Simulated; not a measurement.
## Glassy 56SnO2-44SiO2 (mol %) (855 atoms): geometry optimisation

Aim: bring glassy 56SnO2-44SiO2 (mol %) (855 atoms) to a nearby minimum of the energy and see what moves.

Method: Kohn-Sham DFT, PBE, PAW (set soft_1), plane waves.

Most raw output is cut from this account.

**1. Set-up**

The cell holds 855 atoms: 160 Sn, 125 Si and 570 O. Its edges and angles: a = 22.679 Å, b = 22.679 Å, c = 22.679 Å, α = 90.0°, β = 90.0°, γ = 90.0°. 855 atoms (160 Sn, 125 Si, 570 O) placed at random at 4.29 g/cm³, melted at 4000 K for 10 ps at fixed volume with the Morse and Coulomb pair potential with partial charges (Pedone, Malavasi, Menziani, Cormack and Segre, J. Phys. Chem. B 110, 11780 (2006)). Quenched from 1800 K to 300 K at 500 K/ps and fixed volume, held 10 ps at zero pressure, then minimised at fixed cell.

What the set-up can't give: The quench rate of 500 K/ps far exceeds what a furnace or splat quench reaches, so expect more defects and frozen-in strain than in a real sample. The network of bonds at the start is that of the classical potential that made the cell. Sampling is at Γ alone, for a cell whose shortest periodic width is 23 Å.

**2. Single point at the start**

A single point comes first, to see the forces before anything moves.

The input, input.yaml:

```yaml
crystal:
  lattice:
    - [22.67873, 0.0, 0.0]
    - [0.0, 22.67873, 0.0]
    - [0.0, 0.0, 22.67873]
  atoms:
    - { symbol: Sn, position: [0.12407, 0.13207, 0.91638] }
    - { symbol: Sn, position: [0.5088, 0.74701, 0.5681] }
    - { symbol: Sn, position: [0.32904, 0.11182, 0.97383] }
    - { symbol: Sn, position: [0.7498, 0.40785, 0.97365] }
    - { symbol: Sn, position: [0.97513, 0.05828, 0.39324] }
    - { symbol: Sn, position: [0.12942, 0.08276, 0.37707] }
    - { symbol: Sn, position: [0.42604, 0.01739, 0.46008] }
    - { symbol: Sn, position: [0.52307, 0.52309, 0.86723] }
    - { symbol: Sn, position: [0.50525, 0.67788, 0.87098] }
    - { symbol: Sn, position: [0.49086, 0.79315, 0.9844] }
    - { symbol: Sn, position: [0.8232, 0.86543, 0.88364] }
    - { symbol: Sn, position: [0.49534, 0.91021, 0.53889] }
    - { symbol: Sn, position: [0.11102, 0.37237, 0.3499] }
    - { symbol: Sn, position: [0.86735, 0.90157, 0.74476] }
    - { symbol: Sn, position: [0.06233, 0.82979, 0.26446] }
    - { symbol: Sn, position: [0.23948, 0.43618, 0.64121] }
    - { symbol: Sn, position: [0.3986, 0.84992, 0.62664] }
    - { symbol: Sn, position: [0.40976, 0.33003, 0.36997] }
    - { symbol: Sn, position: [0.80558, 0.18917, 0.2599] }
    - { symbol: Sn, position: [0.84597, 0.19322, 0.87125] }
    - { symbol: Sn, position: [0.2608, 0.37754, 0.38796] }
    - { symbol: Sn, position: [0.94524, 0.14704, 0.76177] }
    - { symbol: Sn, position: [0.1777, 0.51669, 0.35882] }
    - { symbol: Sn, position: [0.6451, 0.76715, 0.65249] }
    - { symbol: Sn, position: [0.01904, 0.51228, 0.72153] }
    - { symbol: Sn, position: [0.42822, 0.0631, 0.33012] }
    - { symbol: Sn, position: [0.66123, 0.60933, 0.40421] }
    - { symbol: Sn, position: [0.93866, 0.69731, 0.56131] }
    - { symbol: Sn, position: [0.65103, 0.18735, 0.08259] }
    - { symbol: Sn, position: [0.90522, 0.09529, 0.26674] }
    - { symbol: Sn, position: [0.74472, 0.41115, 0.51994] }
    - { symbol: Sn, position: [0.32858, 0.54036, 0.29198] }
    [... 817 atom lines left out ...]
    - { symbol: O, position: [0.64788, 0.94935, 0.66983] }
    - { symbol: O, position: [0.63103, 0.89458, 0.94784] }
    - { symbol: O, position: [0.58183, 0.05241, 0.42328] }
    - { symbol: O, position: [0.83982, 0.09406, 0.53808] }
    - { symbol: O, position: [0.95001, 0.7601, 0.99498] }
    - { symbol: O, position: [0.87513, 0.29053, 0.75718] }
kpoints:
  mp_grid: { grid: [1, 1, 1] }
hamiltonian:
  xc: pbe
  pseudopotentials: { kind: paw, paw: { folder: soft_1 } }
scf:
  occupations: { method: fixed }
output:
  forces: true
```

Command:

```console
dft run input.yaml --threads 32 --pin off --max-ram 92160MiB --backend cuda --events-out ev --progress --plain --runs-dir out --max-vram 78GiB
```

It took 22 s on 1 × NVIDIA GB200 with 32 threads of Arm Neoverse V2, shared host; peak memory 2.6 GiB; 34 s of CPU time.

That memory is the host's; the program planned up to 77.5 GiB on the GPU. Forces of this run were stored rounded, and per-atom blocks of the log weren't kept.

Read from the output:

```yaml
free_energy: -1366995.6055 eV
free_energy_per_atom: -1598.8253 eV/atom
scf_cycles: 14
r_m_s_force_component: 0.715 eV/Å
longest_force: 3.213 eV/Å
fermi_energy: 6.28 eV
```

The r.m.s. force component of 0.72 eV/Å sets the starting point.

Neighbours are counted within 2.68 Å (O-Sn), 2.12 Å (O-Si).

Length of the force by element and coordination:

| element | coordination | atoms | mean length of the force (eV/Å) | spread | least | most |
| --- | --- | --- | --- | --- | --- | --- |
| O | all | 570 | 1.10 | 0.485 | 0.0801 | 2.70 |
| O | 2 | 354 | 1.26 | 0.491 | 0.149 | 2.70 |
| O | 3 | 215 | 0.850 | 0.350 | 0.0801 | 1.99 |
| O | 4 | 1 | 0.321 | 0 | 0.321 | 0.321 |
| Si | all | 125 | 1.41 | 0.592 | 0.138 | 3.21 |
| Sn | all | 160 | 1.03 | 0.396 | 0.175 | 2.34 |
| Sn | 4 | 11 | 0.874 | 0.327 | 0.352 | 1.60 |
| Sn | 5 | 82 | 0.978 | 0.401 | 0.175 | 1.93 |
| Sn | 6 | 66 | 1.12 | 0.380 | 0.379 | 2.34 |
| Sn | 7 | 1 | 0.758 | 0 | 0.758 | 0.758 |

**3. Relaxation**

With the cell held, the atoms are moved downhill towards a nearby minimum.

Changes to input.yaml since step 2:

```diff
@@ -16 +16,4 @@
   forces: true
+relax:
+  f_tol: 0.05
+  max_steps: 120
```

Run time: 8.7 min. Hardware: 1 × NVIDIA GB200 with 32 threads; peak memory 3 GiB.

That memory is the host's.

The run stopped at its limit before the end that the input asks for; the steps made so far are sound.

Relaxation path (22 of 25):

| step | energy less that of the first step (eV) | largest force component (eV/Å) |
| --- | --- | --- |
| 1 | 0.0000 | 2.5912 |
| 2 | -22.3327 | 1.7970 |
| 3 | -32.1986 | 0.9374 |
| 4 | -36.3436 | 0.6622 |
| 6 | -38.9040 | 0.2142 |
| 7 | -39.3000 | 0.2327 |
| 8 | -39.3524 | 0.7668 |
| 9 | -39.3857 | 0.8293 |
| 10 | -39.4908 | 0.2446 |
| 11 | -39.4141 | 0.6686 |
| 12 | -39.6094 | 0.0731 |
| 14 | -39.6818 | 0.1192 |
| 15 | -39.4099 | 0.6200 |
| 16 | -39.7497 | 0.1046 |
| 17 | -39.7518 | 0.1970 |
| 18 | -39.7739 | 0.0949 |
| 19 | -39.7835 | 0.0716 |
| 20 | -39.7954 | 0.0602 |
| 22 | -39.8185 | 0.0727 |
| 23 | -39.8310 | 0.0622 |
| 24 | -39.8406 | 0.0869 |
| 25 | -39.8493 | 0.1261 |

Relaxation steps 11, 15 were tried and not accepted.

The atoms that moved most (Å):

| atom | dx | dy | dz | length |
| --- | --- | --- | --- | --- |
| O625 | 0.454 | 0.627 | 0.528 | 0.937 |
| O730 | -0.235 | 0.635 | -0.494 | 0.838 |
| Sn53 | -0.271 | 0.143 | -0.690 | 0.755 |
| O585 | -0.020 | 0.741 | -0.007 | 0.742 |
| O550 | -0.544 | 0.290 | 0.400 | 0.735 |
| O668 | -0.531 | -0.330 | -0.288 | 0.688 |
| Sn123 | 0.055 | -0.613 | 0.168 | 0.638 |
| O370 | -0.313 | 0.266 | 0.482 | 0.633 |

The relaxation changed the energy by -46.6 meV/atom, and atoms moved by 0.25 Å r.m.s., 0.94 Å at most.

**4. Distances and neighbours after relaxation**

Bonds before and after, by the cutoffs listed below:

| pair | bonds before | bonds after | mean before (Å) | mean after (Å) | spread before (Å) | spread after (Å) |
| --- | --- | --- | --- | --- | --- | --- |
| O-Sn | 860 | 880 | 2.059 | 2.094 | 0.132 | 0.130 |
| O-Si | 500 | 502 | 1.616 | 1.644 | 0.047 | 0.040 |

Density 4.50 g/cm³, 13.64 Å³ an atom.

g(r), total and by pair (bins of 0.2 Å):

| r (Å) | total | O-O | O-Sn | O-Si | Sn-Sn | Sn-Si | Si-Si |
| --- | --- | --- | --- | --- | --- | --- | --- |
| 1.50 | 0.18 | 0.00 | 0.00 | 0.92 | 0.00 | 0.00 | 0.00 |
| 1.70 | 2.18 | 0.00 | 0.00 | 11.15 | 0.00 | 0.00 | 0.00 |
| 1.90 | 0.75 | 0.00 | 2.98 | 0.06 | 0.00 | 0.00 | 0.00 |
| 2.10 | 1.48 | 0.00 | 5.96 | 0.00 | 0.00 | 0.00 | 0.00 |
| 2.30 | 0.29 | 0.03 | 1.13 | 0.00 | 0.00 | 0.00 | 0.00 |
| 2.50 | 0.41 | 0.81 | 0.21 | 0.00 | 0.00 | 0.00 | 0.00 |
| 2.70 | 1.50 | 3.31 | 0.07 | 0.04 | 0.00 | 0.00 | 0.00 |
| 2.90 | 1.00 | 1.99 | 0.14 | 0.18 | 0.00 | 0.32 | 1.45 |
| 3.10 | 0.92 | 1.43 | 0.21 | 0.32 | 0.81 | 0.89 | 4.55 |
| 3.30 | 1.01 | 1.07 | 0.38 | 0.75 | 2.96 | 3.15 | 0.91 |
| 3.50 | 0.95 | 0.75 | 0.64 | 1.21 | 1.75 | 3.00 | 0.10 |
| 3.70 | 0.94 | 0.59 | 1.04 | 1.38 | 2.83 | 0.67 | 0.34 |
| 3.90 | 0.96 | 0.68 | 1.14 | 1.50 | 1.82 | 0.18 | 0.66 |
| 4.10 | 1.08 | 0.77 | 1.22 | 1.85 | 0.74 | 0.43 | 1.14 |
| 4.30 | 1.06 | 0.75 | 1.38 | 1.54 | 0.55 | 0.80 | 1.02 |
| 4.50 | 1.08 | 0.77 | 1.77 | 1.08 | 0.44 | 0.77 | 1.42 |
| 4.70 | 1.04 | 0.94 | 1.42 | 0.79 | 0.81 | 0.88 | 1.80 |
| 4.90 | 1.05 | 1.17 | 1.16 | 0.67 | 0.73 | 1.07 | 1.44 |
| 5.10 | 1.00 | 1.29 | 0.71 | 0.67 | 0.77 | 1.17 | 1.00 |
| 5.30 | 1.04 | 1.31 | 0.68 | 0.86 | 0.89 | 1.02 | 1.09 |
| 5.50 | 0.98 | 1.14 | 0.73 | 0.91 | 1.00 | 1.12 | 0.96 |
| 5.70 | 0.98 | 1.06 | 0.87 | 0.90 | 1.12 | 1.15 | 0.94 |
| 5.90 | 0.97 | 1.00 | 0.81 | 1.00 | 1.36 | 1.21 | 0.85 |
| 6.10 | 0.95 | 0.90 | 0.91 | 1.11 | 0.96 | 1.16 | 0.59 |
| 6.30 | 0.97 | 0.88 | 1.01 | 1.15 | 1.20 | 0.93 | 0.67 |
| 6.50 | 0.98 | 0.87 | 1.15 | 1.11 | 1.09 | 0.75 | 0.72 |
| 6.70 | 0.98 | 0.92 | 1.10 | 1.04 | 0.76 | 0.88 | 0.97 |
| 6.90 | 0.98 | 0.91 | 1.14 | 1.02 | 0.88 | 0.80 | 0.98 |

Bonds by pair of elements; cutoffs follow the first minimum of g(r), held within bounds set by covalent radii, and pairs that aren't listed don't count as bonded:

| pair A-B | cutoff (Å) | bonds | mean length (Å) | spread (Å) | shortest (Å) | B about A | A about B |
| --- | --- | --- | --- | --- | --- | --- | --- |
| O-Sn | 2.73 | 880 | 2.09 | 0.13 | 1.91 | 1.54 | 5.5 |
| O-Si | 2.16 | 502 | 1.64 | 0.04 | 1.57 | 0.881 | 4.02 |

How many atoms have how many bonded neighbours:

| element | mean | 2 | 3 | 4 | 5 | 6 | 7 |
| --- | --- | --- | --- | --- | --- | --- | --- |
| O | 2.42 | 331 | 236 | 3 | 0 | 0 | 0 |
| Si | 4.02 | 0 | 0 | 123 | 2 | 0 | 0 |
| Sn | 5.5 | 0 | 0 | 9 | 65 | 83 | 3 |

Bond angles, per cent of each kind in bins of 5°:

| angle (°) | O-Sn-O | O-Si-O | Sn-O-Sn | Si-O-Sn | Si-O-Si |
| --- | --- | --- | --- | --- | --- |
| 60–65 | 0.4 | 0.0 | 0.0 | 0.0 | 0.0 |
| 65–70 | 1.9 | 0.0 | 0.0 | 0.0 | 0.0 |
| 70–75 | 6.3 | 0.0 | 0.0 | 0.0 | 0.0 |
| 75–80 | 9.5 | 0.0 | 0.0 | 0.0 | 0.0 |
| 80–85 | 7.8 | 0.4 | 0.4 | 0.2 | 0.0 |
| 85–90 | 11.2 | 0.9 | 0.9 | 0.2 | 0.0 |
| 90–95 | 11.0 | 1.5 | 4.9 | 1.2 | 0.0 |
| 95–100 | 9.2 | 3.4 | 14.7 | 4.1 | 0.0 |
| 100–105 | 7.8 | 13.6 | 17.1 | 3.9 | 0.0 |
| 105–110 | 5.5 | 34.2 | 10.5 | 2.9 | 0.0 |
| 110–115 | 4.0 | 31.9 | 4.1 | 5.6 | 1.8 |
| 115–120 | 2.6 | 10.4 | 5.1 | 7.0 | 0.9 |
| 120–125 | 1.7 | 2.8 | 8.1 | 13.3 | 6.3 |
| 125–130 | 1.4 | 0.4 | 8.3 | 13.0 | 9.0 |
| 130–135 | 1.5 | 0.1 | 7.3 | 14.0 | 11.7 |
| 135–140 | 1.8 | 0.0 | 7.3 | 10.6 | 17.1 |
| 140–145 | 1.7 | 0.1 | 4.1 | 9.2 | 12.6 |
| 145–150 | 2.1 | 0.0 | 3.2 | 6.0 | 11.7 |
| 150–155 | 1.9 | 0.1 | 2.1 | 3.6 | 7.2 |
| 155–160 | 2.9 | 0.0 | 1.1 | 2.2 | 7.2 |
| 160–165 | 2.8 | 0.0 | 0.6 | 1.5 | 6.3 |
| 165–170 | 2.3 | 0.0 | 0.2 | 0.7 | 5.4 |
| 170–175 | 2.0 | 0.1 | 0.0 | 0.7 | 2.7 |
| 175–180 | 0.6 | 0.0 | 0.0 | 0.0 | 0.0 |

Bond angles (no mean is given where the spread exceeds 20°):

| angle | count | mean (°) | spread (°) |
| --- | --- | --- | --- |
| O-Sn-O | 2012 | - | - |
| O-Si-O | 758 | 109 | 6.9 |
| Sn-O-Sn | 532 | 116 | 17.9 |
| Si-O-Sn | 414 | 129 | 16.1 |
| Si-O-Si | 111 | 143 | 14 |

Oxygen atoms by the number of network formers (Si, P, Ge, B, Al, As, Ga) bound to them:

| network formers bound to O | O atoms | per cent |
| --- | --- | --- |
| 0 | 179 | 31.4 |
| 1 | 280 | 49.1 |
| 2 | 111 | 19.5 |

Network units: each former by its oxygen neighbours and how many of them bridge to another former:

| former | O neighbours | bridging O | atoms |
| --- | --- | --- | --- |
| Si | 4 | 0 | 14 |
| Si | 4 | 1 | 41 |
| Si | 4 | 2 | 35 |
| Si | 4 | 3 | 25 |
| Si | 4 | 4 | 8 |
| Si | 5 | 1 | 1 |
| Si | 5 | 3 | 1 |

Bond length by coordination (bonds to H left out):

| element | coordination | atoms | mean bond length (Å) |
| --- | --- | --- | --- |
| O | 2 | 331 | 1.78 |
| O | 3 | 236 | 2.06 |
| O | 4 | 3 | 2.20 |
| Si | 4 | 123 | 1.64 |
| Si | 5 | 2 | 1.75 |
| Sn | 4 | 9 | 1.98 |
| Sn | 5 | 65 | 2.06 |
| Sn | 6 | 83 | 2.12 |
| Sn | 7 | 3 | 2.18 |

For some of the pairs, g(r) has its first main peak near 2.7 Å (O-O), 2.0 Å (O-Sn), 1.6 Å (O-Si), 3.4 Å (Sn-Si) and 3.1 Å (Si-Si). Counting bonds as in the table, 58 % of O atoms have 2, 98 % of Si atoms have 4 and 52 % of Sn atoms have 6 bonded neighbours. Counting bonds to Si alone, not to Sn, 20 % of the oxygens join two of these atoms and 49 % one; 31 % join none. The commonest Si unit has 4 oxygens, 1 of them shared with other formers (41 of 125 atoms).

(Part 1 of 2 ends here.)

[Logs are printed without paths, hosts, clocks, repeated set-up lines and the standing remarks that a program may print on its own settings, such as how far it seeks lower states.]

[Hosts, paths, dates, database ids (printed as entryN), source tags and the programs' standing remarks are cut or masked in the printed files.]
